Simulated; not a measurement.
**I_Cl in SrCl2 (Fm-3m), charge −1**

How does the lattice of SrCl2 (Fm-3m) respond to I_Cl at charge −1, and which states lie at the filling edge? The model is a cell of 54 host atoms with 1 Cl taken out and 1 I put in.

Main program and level: unnamed code; plane-wave PAW DFT, PBEsol and HSE06; relaxation and single points of a defect supercell at fixed charge in a uniform background.

Report form: the programs' logs are mostly left out.

In doubt: a hybrid run on one k-point (steps 3, 4), which bears on gaps, levels and energies.

### Step 1. Starting point

The cell holds 54 atoms: 18 Sr, 35 Cl and 1 I. Cell: a = 9.769 Å, b = 14.653 Å, c = 14.653 Å, α = 60.0°, β = 60.0°, γ = 60.0°. It derives from SrCl2 (space group Fm-3m). Nearest the centre at fractional (0.625, 0.417, 0.417): I42 at 0.00 Å, Sr43 at 2.99 Å, Sr13 at 2.99 Å, Sr49 at 2.99 Å, Sr40 at 2.99 Å, Cl5 at 3.45 Å, Cl11 at 3.45 Å, Cl32 at 3.45 Å. The cell carries charge −1.

As a file:

```xyz
54
Lattice="0.0000 6.9077 6.9077 10.3615 0.0000 10.3615 10.3615 10.3615 0.0000" Properties=species:S:1:pos:R:3 pbc="T T T"
Sr    0.0000    0.0000    0.0000
Cl    5.1807    5.1807    5.1807
Cl    1.7269    1.7269    1.7269
Sr    3.4538    3.4538    0.0000
Cl    8.6346    8.6346    5.1807
Cl    5.1807    5.1807    1.7269
Sr    6.9077    6.9077    0.0000
Cl   12.0884   12.0884    5.1807
Cl    8.6346    8.6346    1.7269
Sr    3.4538    0.0000    3.4538
Cl    8.6346    5.1807    8.6346
Cl    5.1807    1.7269    5.1807
Sr    6.9077    3.4538    3.4538
Cl   12.0884    8.6346    8.6346
Cl    8.6346    5.1807    5.1807
Sr   10.3615    6.9077    3.4538
Cl   15.5422   12.0884    8.6346
Cl   12.0884    8.6346    5.1807
Sr    6.9077    0.0000    6.9077
Cl   12.0884    5.1807   12.0884
Cl    8.6346    1.7269    8.6346
Sr   10.3615    3.4538    6.9077
Cl   15.5422    8.6346   12.0884
Cl   12.0884    5.1807    8.6346
Sr   13.8153    6.9077    6.9077
Cl   18.9961   12.0884   12.0884
Cl   15.5422    8.6346    8.6346
Sr    0.0000    3.4538    3.4538
Cl    5.1807    8.6346    8.6346
Cl    1.7269    5.1807    5.1807
Sr    3.4538    6.9077    3.4538
Cl    8.6346   12.0884    8.6346
Cl    5.1807    8.6346    5.1807
Sr    6.9077   10.3615    3.4538
Cl   12.0884   15.5422    8.6346
Cl    8.6346   12.0884    5.1807
Sr    3.4538    3.4538    6.9077
Cl    8.6346    8.6346   12.0884
Cl    5.1807    5.1807    8.6346
Sr    6.9077    6.9077    6.9077
Cl   12.0884   12.0884   12.0884
I     8.6346    8.6346    8.6346
Sr   10.3615   10.3615    6.9077
Cl   15.5422   15.5422   12.0884
Cl   12.0884   12.0884    8.6346
Sr    6.9077    3.4538   10.3615
Cl   12.0884    8.6346   15.5422
Cl    8.6346    5.1807   12.0884
Sr   10.3615    6.9077   10.3615
Cl   15.5422   12.0884   15.5422
Cl   12.0884    8.6346   12.0884
Sr   13.8153   10.3615   10.3615
Cl   18.9961   15.5422   15.5422
Cl   15.5422   12.0884   12.0884
```

Screening for the image-charge correction: ε∞ = 3.02, ε0 = 7.80, from a response run on this crystal (DFPT, PBEsol) at that run's own cell.

The cell's shortest repeat is 9.8 Å.

Spin is on, and the cell's moment is fixed at 1 μB.

### Step 2. Relaxing the atoms, PBEsol

Random displacements of about 0.05 Å break the site symmetry at the start, so that the relaxation can reach a distorted minimum if there is one. Forces are taken at one point at (¼, ¼, ¼). The cell holds 1 electron more than the neutral one, with a uniform background that keeps it neutral on the whole. The electron count is odd, so at least one spin is unpaired; this run locks the moment at 1 μB.

File qm1_M1.relax/input.yaml:

```yaml
crystal:
  lattice:
    - [0.0, 3.45382961, 3.45382961]
    - [3.45382961, 0.0, 3.45382961]
    - [3.45382961, 3.45382961, 0.0]
  atoms:
    - { symbol: Sr, position: [0.0, 0.0, 0.0] }
    - { symbol: Cl, position: [0.75, 0.75, 0.75] }
    - { symbol: Cl, position: [0.25, 0.25, 0.25] }
  supercell: [2, 3, 3]
  defects: [{ substitution: { at: 41, symbol: I } }]
total_charge: -1
basis:
  ecutwfc: 420
  xc_grid: 2
hamiltonian:
  xc: pbesol
kpoints:
  mp_grid: { grid: [1, 1, 1], shift: [0.25, 0.25, 0.25] }
magnetization:
  spin_polarized: true
  initial_magnetization: 1
  spin_locking: { lock_magnetization: hard }
scf:
  occupations: { method: fixed }
  max_iter: 80
output:
  forces: true
  charged_corrections:
    epsilon: 3.02
    static_epsilon: 7.8
    defect_position: [0.625, 0.416667, 0.416667]
relax:
  f_tol: 0.02
  max_steps: 60
  random_displacement: { amplitude: 0.05, seed: 7785 }
checkpoint:
  write: "../qm1_M1.relax.run"
  compress: false
  write_wavefunctions: true
  write_every: 100000
```

Started as:

```sh
$ dft run input.yaml --threads 8 --pin off --max-ram 17899MiB --backend cpu --events-out ev --progress --plain --runs-dir out
```

Elapsed: 3.2 min, on 8 threads of Arm Neoverse V2, shared host; peak memory 4.3 GiB; 24 min of CPU time.

Step by step:

```tsv
step	energy less that of the first step (eV)	largest force component (eV/Å)
1	0.0000	0.9072
2	-0.5762	0.2229
3	-0.6699	0.1240
4	-0.6857	0.0447
5	-0.6876	0.0186
6	-0.6896	0.0411
7	-0.6942	0.0698
8	-0.7211	0.1316
9	-0.7684	0.1375
10	-0.7821	0.0414
11	-0.7864	0.0314
12	-0.7885	0.0145
```

The atoms that moved most (Å, from the sites as typed, ahead of the random displacement, the mean shift of all atoms taken out):

```tsv
atom	dx	dy	dz	length
Sr13	-0.090	0.053	0.294	0.312
Sr40	-0.090	-0.290	-0.054	0.308
Cl2	-0.199	0.061	-0.061	0.217
Sr43	0.087	0.114	-0.098	0.174
Sr49	0.118	-0.093	0.064	0.163
Sr37	0.125	-0.017	0.019	0.127
Sr22	-0.127	0.008	0.008	0.127
Cl15	0.075	0.072	-0.070	0.126
```

The largest force component ends at 0.0145 eV/Å, within the tolerance of 0.02 eV/Å. The energy fell by 0.79 eV, counted from the randomly displaced start.

Neighbours of I42 at the end:

```tsv
atom	distance (Å)
Sr43	3.179
Sr13	3.209
Sr40	3.212
Sr49	3.218
Cl29	3.490
Cl38	3.509
Cl11	3.509
Cl32	3.525
Cl5	3.533
```

### Step 3. Geometry, HSE06

A change of functional changes the forces, most of all where a carrier localises, so the structure is relaxed again under HSE06.

The sampling is now the zone centre alone.

File qm1_M1.hrelax/input.yaml:

```yaml
crystal:
  checkpoint: "../qm1_M1.relax.run"
  host: checkpoint
total_charge: -1
basis:
  ecutwfc: 420
  xc_grid: 2
hamiltonian:
  xc: hse06
kpoints:
  mp_grid: { grid: [1, 1, 1] }
magnetization:
  spin_polarized: true
  initial_magnetization: 1
  spin_locking: { lock_magnetization: hard }
scf:
  occupations: { method: fixed }
  max_iter: 80
output:
  forces: true
  charged_corrections:
    epsilon: 3.02
    static_epsilon: 7.8
    defect_position: [0.625, 0.416667, 0.416667]
relax:
  f_tol: 0.03
  max_steps: 40
  escape_saddle: false
checkpoint:
  read: "../qm1_M1.relax.run"
  write: "../qm1_M1.hrelax.run"
  compress: false
  write_wavefunctions: true
  write_every: 100000
```

It took 4.4 min on 8 threads; peak memory 3.9 GiB.

Relaxation path:

```tsv
step	energy less that of the first step (eV)	largest force component (eV/Å)
1	0.0000	0.0415
2	-0.0022	0.0245
```

The atoms that moved most (Å):

```tsv
atom	dx	dy	dz	length
Cl2	-0.018	0.012	-0.012	0.024
Cl15	0.011	0.013	-0.012	0.020
Sr40	-0.001	-0.014	-0.004	0.014
Sr13	-0.002	0.005	0.013	0.014
Cl17	-0.004	-0.008	0.009	0.013
Cl39	-0.004	0.009	0.008	0.012
Cl12	-0.006	-0.005	-0.006	0.010
Cl44	0.006	-0.006	0.006	0.010
```

The largest force component ends at 0.0245 eV/Å, within the tolerance of 0.03 eV/Å. The energy fell by 0.00 eV.

Neighbours of I42 at the end:

```tsv
atom	distance (Å)
Sr43	3.174
Sr49	3.218
Sr13	3.222
Sr40	3.222
Cl29	3.488
Cl38	3.502
Cl11	3.505
Cl32	3.526
Cl5	3.533
Cl14	3.585
```

### Step 4. Single point

The energy is taken again at one point at (¼, ¼, ¼), on the same structure. This run also reports how far each state near the gap is spread, and the spin density at the nuclei.

The sampling is now one point at (¼, ¼, ¼).

File qm1_M1.hybq/input.yaml:

```yaml
crystal:
  checkpoint: "../qm1_M1.hrelax.run"
  host: checkpoint
total_charge: -1
basis:
  ecutwfc: 420
  xc_grid: 2
hamiltonian:
  xc: hse06
kpoints:
  mp_grid: { grid: [1, 1, 1], shift: [0.25, 0.25, 0.25] }
magnetization:
  spin_polarized: true
  initial_magnetization: 1
  spin_locking: { lock_magnetization: hard }
scf:
  occupations: { method: fermi_dirac, width: 0.01 }
  max_iter: 80
output:
  forces: true
  charged_corrections:
    epsilon: 3.02
    static_epsilon: 7.8
    defect_position: [0.625, 0.416667, 0.416667]
  eigenvalues: true
  eigenstates: { localisation: true }
  populations: true
  efg: {}
  write_density: true
  write_potential: true
  volumetric_format: npy
checkpoint:
  read: "../qm1_M1.hrelax.run"
  write: "../qm1_M1.hybq.run"
  compress: false
  write_wavefunctions: false
  write_every: 100000
```

Run time: 7.2 min. Hardware: 8 threads; peak memory 6.3 GiB.

Under HSE06 at one point at (¼, ¼, ¼) the largest force component on this structure is 0.03 eV/Å.

States next to the filling edge at the first k-point, on the run's own zero (eigenstates.tsv). The participation number counts the atoms that a state is spread over, of 54; bands count from 0.

```tsv
spin	band	energy (eV)	occupation	participation	largest share on	share
down	215	2.394	1.00	17.3	Cl5	0.10
down	216	2.438	1.00	26.5	Cl29	0.09
down	217	2.451	1.00	33.5	Cl44	0.05
down	218	3.216	1.00	2.9	I42	0.57
down	219	3.228	1.00	2.9	I42	0.57
down	220	3.278	1.00	2.8	I42	0.59
down	221	9.581	0.00	41.0	Sr13	0.05
down	222	9.650	0.00	37.4	Sr13	0.06
down	223	9.735	0.00	41.0	Sr49	0.05
down	224	9.813	0.00	42.1	Sr43	0.06
down	225	9.832	0.00	38.3	Sr49	0.07
up	216	2.435	1.00	26.6	Cl29	0.09
up	217	2.447	1.00	33.4	Cl30	0.05
up	218	3.213	1.00	2.9	I42	0.57
up	219	3.225	1.00	2.9	I42	0.57
up	220	3.274	1.00	2.8	I42	0.59
up	221	8.525	1.00	15.1	Sr13	0.11
up	222	9.622	0.00	51.9	Sr13	0.03
up	223	9.723	0.00	41.4	Sr49	0.05
up	224	9.796	0.00	41.1	Sr43	0.06
up	225	9.819	0.00	39.4	Sr49	0.07
up	226	9.862	0.00	45.7	Sr34	0.04
```

Under HSE06 at one point at (¼, ¼, ¼), the highest filled state is spin up, spread over 15 of 54 atoms, and the lowest empty one, 1.06 eV above it, is spin down, spread over 41 of 54 atoms.

Valence electrons by atom (Löwdin), nearest atoms first, with the excess over far atoms of the same element, which can also hold differences between inequivalent host sites (the log counts sites from 0):

```tsv
atom	distance from the centre (Å)	electrons	excess
I42	0.07	17.665	-
Sr49	3.15	8.356	0.010
Sr43	3.16	8.353	0.007
Sr40	3.25	8.375	0.029
Sr13	3.26	8.375	0.029
Cl11	3.48	7.739	-0.006
Cl38	3.48	7.740	-0.005
Cl14	3.52	7.750	0.005
```

The largest moments in the atoms' spheres: Sr40 0.04, Sr13 0.04, Sr37 0.02, Cl2 0.02, Cl15 0.02, Cl12 0.01 μB.

Contact couplings A = (2/3) μ0 ge μB gN μN ρs / (2S h), for each element's most abundant magnetic isotope:

```tsv
atom	isotope	distance from the centre (Å)	contact spin density (e/Å³)	A (MHz)
Sr10	87Sr	5.76	0.603	-17.4
Cl2	35Cl	6.11	0.264	17.1
Cl15	35Cl	4.88	0.263	17.1
Sr49	87Sr	3.15	0.594	-17.1
Cl39	35Cl	4.93	0.252	16.4
Cl12	35Cl	4.93	0.241	15.7
Cl38	35Cl	3.48	0.219	14.3
Cl11	35Cl	3.48	0.209	13.6
Sr31	87Sr	7.46	0.437	-12.6
Cl17	35Cl	7.67	0.187	12.2
```

Spin density in the bc plane at fractional x = 0.625, through the centre, with atoms of Cl and I within 0.45 Å of it.

Ten even steps from '0' (-0.18 × 1e-3 e/Å³) to '9' (5.57 × 1e-3 e/Å³), each cell a mean:
```
00000000124420121111101110012210000000000
00000000123663001100000000013321000000000
00000000011232100000000000000111100000000
00000000000111000000000000000000000000000
00000000000000000000000000000000000000000
00000000000000000000000000000000000000000
00000000000000000000000000000000000000000
00000000000000000000000000000000000000000
00000000000000000000000000000000000000000
00000000000000000000000000000000000000000
00000000000000000000000000000000000000000
00000000000000000000000000000000000000000
00000000111000000000000000000000000000000
00000001122210000000000000000001100000000
00000000246642000000001111110000100011000
00000000126984100000001122221100000011000
00000000001343100000001112332110000000000
00000000000100000000000011222110000000000
00000000001122221100000000111100000000000
00000000000011222100000000000000000000000
00000000000001255420000000000000000000000
00000000000001278663100000000000000000000
00000000000111148997210000000000000000000
00000000000012212454211110000000000000000
```
Columns run along b (14.7 Å), rows up along c (14.7 Å). Atoms in or near the plane, at fractional coordinates: Cl at (0.08, 0.08), Cl at (0.09, 0.42), Cl at (0.08, 0.75), Cl at (0.42, 0.08), I at (0.41, 0.42), Cl at (0.42, 0.75), Cl at (0.75, 0.08), Cl at (0.75, 0.42), Cl at (0.75, 0.75).

Valence density in the bc plane at fractional x = 0.625, through the centre, with atoms of Cl and I within 0.45 Å of it. It is the smooth field of the valence electrons, not physical close to the nuclei.

Values in units of 1e0 e/Å³, 13 rows by 16 columns, each cell a mean:
```
0.2 0.1 0.1 0.0 0.1 0.2 0.1 0.1 0.1 0.1 0.3 0.1 0.1 0.1 0.1 0.4
0.1 0.1 0.0 0.0 0.0 0.1 0.1 0.0 0.0 0.0 0.1 0.1 0.0 0.0 0.0 0.1
0.9 1.0 0.2 0.0 0.0 0.5 1.1 0.5 0.0 0.0 0.2 1.1 0.7 0.1 0.0 0.1
0.6 1.2 0.9 0.1 0.1 0.3 1.0 1.2 0.2 0.1 0.1 0.9 1.3 0.5 0.1 0.1
0.2 0.2 0.2 0.1 0.3 0.2 0.1 0.2 0.1 0.2 0.4 0.1 0.3 0.2 0.1 0.4
0.1 0.0 0.0 0.0 0.1 0.1 0.1 0.0 0.0 0.0 0.1 0.1 0.0 0.0 0.0 0.1
0.5 0.5 0.1 0.0 0.1 0.5 1.1 0.2 0.0 0.0 0.2 0.7 0.3 0.0 0.0 0.1
0.8 1.2 0.8 0.0 0.1 0.7 9.7 3.3 0.2 0.0 0.2 1.2 1.3 0.3 0.0 0.1
0.2 0.6 0.5 0.1 0.1 0.1 0.7 0.9 0.2 0.1 0.2 0.2 0.7 0.3 0.2 0.4
0.2 0.0 0.0 0.0 0.1 0.2 0.0 0.1 0.0 0.0 0.2 0.1 0.0 0.0 0.0 0.3
0.3 0.2 0.0 0.0 0.0 0.2 0.2 0.0 0.0 0.0 0.1 0.3 0.1 0.0 0.0 0.1
1.1 1.1 0.4 0.0 0.0 0.5 1.3 0.8 0.1 0.0 0.2 1.3 1.0 0.2 0.0 0.1
0.3 1.0 0.7 0.1 0.1 0.2 0.8 1.1 0.2 0.1 0.1 0.5 1.1 0.4 0.1 0.2
```
Columns run along b (14.7 Å), rows up along c (14.7 Å). Atoms in or near the plane, at fractional coordinates: Cl at (0.08, 0.08), Cl at (0.09, 0.42), Cl at (0.08, 0.75), Cl at (0.42, 0.08), I at (0.41, 0.42), Cl at (0.42, 0.75), Cl at (0.75, 0.08), Cl at (0.75, 0.42), Cl at (0.75, 0.75).

Electrostatic potential energy in the bc plane at fractional x = 0.625, through the centre, with atoms of Cl and I within 0.45 Å of it. With pseudopotentials it is smooth inside the atoms' cores, unlike the true potential.

Values in eV, 13 rows by 16 columns, each cell a mean:
```
  0   8   9   8   2  -1   6   9   8   3  -2   5   9   9   5  -4
  5   8  10  10   8   6   7   9  10   9   6   7   9  10   9   7
 -8 -15   7   9   9   2 -20   1   9   9   8 -14  -6   9   9   9
 -2 -30  -7   6   3   5 -22 -20   7   5   6 -12 -31   3   6   5
  2   7   8   7  -1   0   7   7   8   1  -4   4   6   8   4  -4
  3   7  10   9   7   4   7   9  10   7   3   4   8  10   8   4
  1   0   9  10   9  -1  -3   6  10  10   8  -4   4   9   9   9
 -7 -37  -5   9   8  -2   4  -5   7   8   7 -23 -31   5   6   7
  4  -1   2   7   4   5   0  -4   6   4   1   4  -2   6   2  -4
  1   7  10   8   3   1   6   9   9   7   1   3   8   9   6   0
  5   7  10  10   9   6   6   9  10  10   8   5   8  10   9   8
-13 -28   3   9   8   2 -29  -7   9   8   8 -24 -20   7   8   8
  3 -16  -2   7   2   4 -10 -16   6   3   4  -1 -18   3   4   1
```
Columns run along b (14.7 Å; values clipped at the 3rd and 97th percentile), rows up along c (14.7 Å). Atoms in or near the plane, at fractional coordinates: Cl at (0.08, 0.08), Cl at (0.09, 0.42), Cl at (0.08, 0.75), Cl at (0.42, 0.08), I at (0.41, 0.42), Cl at (0.42, 0.75), Cl at (0.75, 0.08), Cl at (0.75, 0.42), Cl at (0.75, 0.75).

### Step 5. Outcome

* charge: −1
* total moment: 1.00 μB, locked in the input
* energy gained in the first finished relaxation of this state as set up: 0.79 eV, from the randomly displaced start
* largest displacement from the ideal sites (HSE06): 0.33 Å, counted against the far atoms
* neighbours of I42 (HSE06): Sr 3.17, Sr 3.22, Sr 3.22, Sr 3.22, Cl 3.49, Cl 3.50, Cl 3.51, Cl 3.53, Cl 3.53 Å
* move of I42 off its site: 0.07 Å
* highest filled state at the first k-point: spin up, spread over 15 of 54 atoms
* lowest empty state at the first k-point: 1.06 eV above it, spin down, spread over 41 of 54 atoms
* largest moment in an atom's sphere: 0.04 μB on Sr40, 3.3 Å from the centre; 1 other comes within a tenth of that
* largest contact hyperfine coupling: -17.4 MHz (87Sr, Sr10)

In words: At charge −1 the cell relaxes by 0.79 eV from its start (a figure that depends in part on that start) in its first finished relaxation; after the last one (HSE06) atoms stand up to 0.33 Å from the ideal sites; at the first k-point the highest filled state is spread over 15 of 54 atoms and the lowest empty one lies 1.06 eV above it. The energy fell by 0.789 eV from the randomly displaced start; against the sites as typed, Sr13 ends farthest off, by 0.31 Å, once the mean shift is taken out. Under HSE06, from the first step to the last the energy fell by 0.002 eV, and the largest move was 0.024 Å (Cl2). Limits: one k-point off the zone centre stands for the whole zone; spin–orbit coupling, which can matter with heavy atoms, is left out.

[Logs are printed without paths, hosts, clocks, repeated set-up lines and the standing remarks that a program may print on its own settings, such as how far it seeks lower states.]

[Hosts, paths, dates, database ids (printed as entryN), source tags and the programs' standing remarks are cut or masked in the printed files.]

[A defect's name tells the site on which it was built; relaxed atoms can leave that site.]

[For some hosts the program warned that the k-mesh of the response run may be too coarse for force constants and the static dielectric constant; such warnings are not shown here.]
